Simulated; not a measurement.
# Charge state −1 of V_Br in CsBr (Pm-3m), part 2 of 2

One charge state (−1) of a vacancy in CsBr (Pm-3m), run in a cell of 54 host atoms with 1 Br taken out.

Plane-wave PAW DFT, PBEsol; relaxation and single points of a defect supercell at fixed charge in a uniform background.

So far: Starting point; Relaxing the atoms, PBEsol.

### Step 3. Single point on the relaxed structure

Level of this step: plane-wave PAW DFT, PBEsol; single point of a charged defect supercell on the structure relaxed with PBEsol; PAW set soft_1.

The relaxed structure is kept and the sampling changed to a 2×2×2 shifted mesh. This run also reports how far each state near the gap is spread.

The sampling is now a 2×2×2 shifted mesh.

The input, qm1.point/input.yaml:

```yaml
crystal:
  checkpoint: "../qm1.relax.run"
  host: checkpoint
total_charge: -1
basis:
  ecutwfc: 420
  xc_grid: 2
hamiltonian:
  xc: pbesol
  pseudopotentials: { kind: paw, paw: { folder: soft_1 }, xc_functional: pbe }
kpoints:
  mp_grid: { grid: [2, 2, 2], shift: [0.5, 0.5, 0.5] }
scf:
  occupations: { method: fermi_dirac, width: 0.01 }
  max_iter: 60
output:
  forces: true
  eigenvalues: true
  charged_corrections:
    epsilon: 2.98
    static_epsilon: 12.13
    defect_position: [0.5, 0.5, 0.5]
  eigenstates: { localisation: true }
  populations: true
  band_densities: [{ bands: [v1, v1] }, { bands: [c1, c1] }]
  write_density: true
  write_potential: true
  volumetric_format: npy
  elf: true
checkpoint:
  read: "../qm1.relax.run"
  write: "../qm1.point.run"
  compress: false
  write_wavefunctions: false
  write_every: 100000
```

Started as:

```console
dft run input.yaml --threads 4 --pin off --max-ram 15073MiB --backend cpu --events-out ev --progress --plain --runs-dir out
```

Numbers of over 12 decimals in the logs are rounded to 6 here.

The program printed:

```text
[...]
crystal.checkpoint: the structure is that of <dir>, a `relax` run, at its step 3: its result, under pbesol at a charge of -1 e; 53 atoms read, 0 with a starting moment; crystal.structure_sha256 for this input is
[...]
Crystal: 53 atoms, lattice volume = 2061.928 Å³
Basis set: ecut = 420 eV, 40339 PW (Γ), exchange–correlation on 180×180×180 points (8 copies of the dense FFT grid, shifted against one another)
Bands: 266, of which v1, the nominal top of the filled ones, is band 213 counted from 1 (212 counted from 0)
Symmetry: 1 space group operations
[...]
k-points: 4 of 8 (time reversal used)
[...]
Stability of the state it starts from, as read at its close in the unpolarized treatment: not read negative (Ritz values of 1 − χ₀K, real part plus size of imaginary part, from 1.1 to 2.9, by its mixing steps under no symmetry)
[...]
iter 1 solved again at ethr=1.69e-7 eV; its pass at ethr=3.10e-3 eV (dr2=7.20e-4 eV) is discarded
[...]
SCF iter   5: F=-222053.168822 eV  HF=-222053.168822 eV  |F-HF|=2.56e-8  |Δ(HF+E_count)|=   7.03e-8  Δρ=7.69e-7  dr2=5.22e-8  ethr=2.35e-11  ⟨swp⟩=14.8  Hψ=7750  notcnv=0
SCF 1 converged in 5 iterations: F = -222053.168822 eV  dr2 = 5.22e-8
[...]
SCF converged after 5 iterations
Free energy (F): -222053.168822 eV
[...]
Internal energy: -222053.168822 eV  (E = F + TS)
E sigma→0 (E₀):  -222053.168822 eV
Fermi energy:    7.912159 eV
[...]
--- Forces (eV/Å), atoms counted from 1 ---
  atom   1  Cs    -0.00083198    -0.00304974    -0.00021137
  atom   2  Br     0.00586927     0.00089421     0.00592073
  [... 24 atoms left out ...]
  atom  27  Cs     0.00333785     0.00412978     0.00823375
  atom  28  Cs    -0.00387143    -0.00697333     0.00111515
  atom  29  Br    -0.00357692     0.00271976     0.00821941
  [... 2 atoms left out ...]
  atom  32  Cs    -0.00566410     0.00084296    -0.00666309
  [... 1 atom left out ...]
  atom  34  Cs    -0.00156124     0.00315068     0.00637421
  [... 9 atoms left out ...]
  atom  44  Cs     0.00219316    -0.01098096    -0.00573362
  atom  45  Br     0.00126302    -0.00059424     0.00033055
  atom  46  Cs     0.00593083     0.00376169     0.00429019
  [... 3 atoms left out ...]
  atom  50  Cs     0.00947310     0.00398508     0.00450591
  [... 1 atom left out ...]
  atom  52  Cs    -0.00582020    -0.00647452    -0.00323153
  [... 1 atom left out ...]
  max |Σ_I F_I| component: 6.84e-7 eV/Å
--- Charged-cell corrections in eV (Makov–Payne, q = -1.000 e, ε = 2.980 of the electrons, 12.130 with the ions) ---
[...]
E_corr1          = +0.538583  (monopole, q²α_M/2εL)
  F Makov-Payne    = n/a  (the rows are of the electrons' constant alone; dft place-levels tells what screens the charge)
[...]
--- Band table (eV) ---
[...]
[... further k-points left out ...]
--- Löwdin populations: 53 sites ---
  site symbol       q [e]
     0     Cs      8.2673
     1     Br      7.6716
  [... 24 atoms left out ...]
    26     Cs      8.3507
    27     Cs      8.3543
    28     Br      7.6796
  [... 2 atoms left out ...]
    31     Cs      8.3546
  [... 1 atom left out ...]
    33     Cs      8.3540
  [... 9 atoms left out ...]
    43     Cs      8.3552
    44     Br      7.6797
    45     Cs      8.3528
  [... 3 atoms left out ...]
    49     Cs      8.3534
  [... 1 atom left out ...]
    51     Cs      8.3513
  [... 1 atom left out ...]
  spilling = 0.006464 (of n_electrons = 426.000000)
--- Band densities, each state counted as filled ---
  window                                       electrons  max residual (eV)  cut levels
  bands: [v1, v1]                               2.000000             1.4e-9           0
  bands: [c1, c1]                               2.000000             4.0e-4           4
```

It took 2.4 min on 4 threads of Arm Neoverse V2, shared host; peak memory 8.7 GiB.

In the SCF lines HF is the Harris–Foulkes energy and dr2 the Hartree energy of the density residual, in eV; the loop may stop once dr2 is under the threshold and the program's other checks hold. Hψ counts applications of the Hamiltonian.

Under PBEsol at a 2×2×2 shifted mesh the largest force component on this structure is 0.01 eV/Å.

States next to the filling edge at the first k-point, on the run's own zero (eigenstates.tsv). The participation number counts the atoms that a state is spread over, of 53; bands count from 0.

```csv
spin,band,energy (eV),occupation,participation,largest share on,share
both,207,2.977,2.00,26.0,Br6,0.06
both,208,2.978,2.00,24.7,Br45,0.07
both,209,2.988,2.00,25.2,Br18,0.06
both,210,3.034,2.00,28.9,Br22,0.05
both,211,3.035,2.00,28.8,Br45,0.05
both,212,7.614,2.00,16.0,Cs44,0.09
both,213,8.218,0.00,46.0,Cs3,0.03
both,214,8.218,0.00,45.9,Cs13,0.03
both,215,8.237,0.00,46.6,Cs52,0.04
both,216,8.526,0.00,38.6,Cs15,0.04
both,217,8.540,0.00,43.2,Cs15,0.04
```

Under PBEsol at the first k-point of a 2×2×2 shifted mesh, the highest filled state is spread over 16 of 53 atoms, and the lowest empty one, 0.60 eV above it, is spread over 46 of 53 atoms.

Löwdin populations of the atoms near the centre, and their excess over far atoms of the same element, which can also hold differences between inequivalent host sites (the log counts sites from 0):

```csv
atom,distance from the centre (Å),electrons,excess
Cs44,3.61,8.355,0.099
Cs46,3.61,8.353,0.096
Cs28,3.62,8.354,0.098
Cs34,3.62,8.354,0.098
Cs50,3.62,8.353,0.097
Cs32,3.62,8.355,0.098
Cs52,3.63,8.351,0.095
Cs27,3.65,8.351,0.094
```

Smooth density of the highest filled band in the ac plane at fractional y = 0.500, through the centre, with atoms of Br within 0.45 Å of it.

Values in units of 1e-2 Å⁻³, 13 rows by 16 columns, each cell a mean:
```
0.0 0.0 0.0 0.0 0.0 0.0 0.1 0.1 0.2 0.1 0.0 0.0 0.0 0.0 0.0 0.0
0.0 0.0 0.0 0.0 0.0 0.0 0.0 0.1 0.1 0.0 0.0 0.0 0.0 0.0 0.0 0.0
0.0 0.0 0.1 0.1 0.0 0.0 0.0 0.3 0.3 0.0 0.0 0.0 0.1 0.1 0.0 0.0
0.0 0.0 0.0 0.0 0.0 0.1 0.2 0.3 0.3 0.2 0.1 0.0 0.0 0.0 0.0 0.0
0.0 0.0 0.0 0.0 0.1 0.4 1.1 1.5 1.6 1.2 0.6 0.1 0.0 0.0 0.0 0.0
0.1 0.1 0.1 0.1 0.2 1.0 2.1 2.7 2.8 2.3 1.3 0.3 0.1 0.1 0.1 0.1
0.1 0.2 0.1 0.4 0.2 1.2 2.4 3.0 3.0 2.6 1.5 0.4 0.3 0.2 0.2 0.2
0.1 0.1 0.0 0.1 0.2 0.9 2.0 2.6 2.6 2.2 1.2 0.3 0.0 0.1 0.1 0.1
0.0 0.0 0.0 0.0 0.1 0.3 0.9 1.3 1.3 1.0 0.4 0.1 0.0 0.0 0.0 0.0
0.0 0.0 0.0 0.0 0.0 0.0 0.1 0.2 0.2 0.1 0.1 0.0 0.0 0.0 0.0 0.0
0.0 0.0 0.0 0.1 0.0 0.0 0.0 0.3 0.3 0.0 0.0 0.0 0.1 0.1 0.0 0.0
0.0 0.0 0.0 0.0 0.0 0.0 0.0 0.1 0.2 0.0 0.0 0.0 0.0 0.0 0.0 0.0
0.0 0.0 0.0 0.0 0.0 0.0 0.1 0.1 0.2 0.1 0.0 0.0 0.0 0.0 0.0 0.0
```
Columns run along a (12.7 Å), rows up along c (12.7 Å). Atoms in or near the plane, at fractional coordinates: Br at (0.17, 0.17), Br at (0.16, 0.50), Br at (0.17, 0.83), Br at (0.50, 0.16), Br at (0.50, 0.84), Br at (0.83, 0.17), Br at (0.84, 0.50), Br at (0.83, 0.83).

Smooth density of the lowest empty band in the ac plane at fractional y = 0.500, through the centre, with atoms of Br within 0.45 Å of it.

Ten even steps from '0' (0.01 × 1e-3 Å⁻³) to '9' (3.11 × 1e-3 Å⁻³), each cell a mean:
```
975322222467864211112357875322323468
543212221235542111111235543212221235
322111111123332100001123332111111123
322210001223322210001223322210001223
322110001122222110001122222110011122
322112211122221111211112221111211123
653222221223432111211123432112222345
975433222345543211112245553222333468
865332222235543211111235543222233457
432222211123321000000122322112221234
211111111112110000000011211101110112
211100001221110000000011122110000111
211000001111110000000011111110000111
221111111112211000000011221111111122
543222221223332100001123332112222345
975433222345543211111245553222333468
875333222245543211211235543222333467
543222211123322111211123322112222234
322111110122221111110112221101111122
322210001222222110001222222210001222
322110011223322110001223332210001223
332111111123432100001123432111111123
654222222346653211111246653222222346
985433323468974222222368975323333479
```
Columns run along a (12.7 Å), rows up along c (12.7 Å). Atoms in or near the plane, at fractional coordinates: Br at (0.17, 0.17), Br at (0.16, 0.50), Br at (0.17, 0.83), Br at (0.50, 0.16), Br at (0.50, 0.84), Br at (0.83, 0.17), Br at (0.84, 0.50), Br at (0.83, 0.83).

Electrostatic potential energy in the ac plane at fractional y = 0.500, through the centre, with atoms of Br within 0.45 Å of it. With pseudopotentials it is smooth inside the atoms' cores, unlike the true potential.

Ten even steps from '0' (-56 eV) to '9' (11 eV), each cell a mean:
```
999999999999999999999999999999999999
999999999999999999899999999999999999
999974458999999974358999999974458999
999730015999999730005899999830005899
999841026999999841026999999841026999
999987679999999987789999999987679999
999999999999999999999999999999999999
999999999999999999999999999999999999
999999999999999999999999999999999999
999999999999999999999999999999999999
999864468999999999999999999975458999
999720016999999999999999999840005899
999830027999999999999999999851016899
999986679999999999999999999987678999
999999999999999999999999999999999999
999999999999999999999999999999999999
999999999999999999999999999999999999
999999999999999999999999999999999999
999974458999999975468999999974458999
999830015999999830016999999830015899
999840026999999840016999999840016999
999987679999999986678999999987679999
999999999999999999999999999999999999
999999999999999999999999999999999999
```
Columns run along a (12.7 Å; values clipped at the 3rd and 97th percentile), rows up along c (12.7 Å). Atoms in or near the plane, at fractional coordinates: Br at (0.17, 0.17), Br at (0.16, 0.50), Br at (0.17, 0.83), Br at (0.50, 0.16), Br at (0.50, 0.84), Br at (0.83, 0.17), Br at (0.84, 0.50), Br at (0.83, 0.83).

From the caveats of place-levels on the PBEsol run of this state at a 2×2×2 shifted mesh, each cut to its opening words:

- charge −1: it parts from the run at its places by a charge that spreads by about 2.5 Å along one vector (2.2 Å or more is wide), by its potential at epsilon 2.98, taken [...]
- charge −1: a band-filling correction moves a carrier to the host's band edge, which changes its energy by -0.137 eV

### Step 4. Outcome

- charge: −1
- total moment: none, the run has no spin polarisation
- energy gained in the first finished relaxation of this state as set up: 0.10 eV, from the randomly displaced start
- largest displacement from the ideal sites: 0.07 Å
- atoms nearest to the centre: Cs 3.61, Cs 3.61, Cs 3.62, Cs 3.62, Cs 3.62, Cs 3.62, Cs 3.63, Cs 3.65 Å
- highest filled state at the first k-point: spread over 16 of 53 atoms
- lowest empty state at the first k-point: 0.60 eV above it, spread over 46 of 53 atoms

What this shows: At charge −1 the cell relaxes by 0.10 eV from its start (a figure that depends in part on that start) in its first finished relaxation; after the last one (PBEsol) atoms stand up to 0.07 Å from the ideal sites; at the first k-point the highest filled state is spread over 16 of 53 atoms and the lowest empty one lies 0.60 eV above it. place-levels (PBEsol) holds charge −1 at 0 μB (lowest) and 2 μB (0.41 eV over the lowest), and puts (0/−1) at 4.56 eV (with band filling) above the valence top, with a gap of 4.45 eV. The energy fell by 0.103 eV from the randomly displaced start; against the sites as typed, Cs44 ends farthest off, by 0.07 Å, once the mean shift is taken out. Against a neutral run at the same places, place-levels reads the difference in charge as wide (2.54 Å where it is widest against the cell, wide from 2.20 Å); the carrier so read can be that of either run. Under PBEsol at a 2×2×2 shifted mesh, the place-levels run that reads this state adds a band-filling term of -0.14 eV, which it does where it finds carriers beyond a band edge of the host. Keep in mind: PBEsol makes the gap too small and tends to spread out bound carriers; spin–orbit coupling, which can matter with heavy atoms, is left out.

[Logs are printed without paths, hosts, clocks, repeated set-up lines and the standing remarks that a program may print on its own settings, such as how far it seeks lower states.]

[Hosts, paths, dates, database ids (printed as entryN), source tags and the programs' standing remarks are cut or masked in the printed files.]

[A defect's name tells the site on which it was built; relaxed atoms can leave that site.]

[For some hosts the program warned that the k-mesh of the response run may be too coarse for force constants and the static dielectric constant; such warnings are not shown here.]
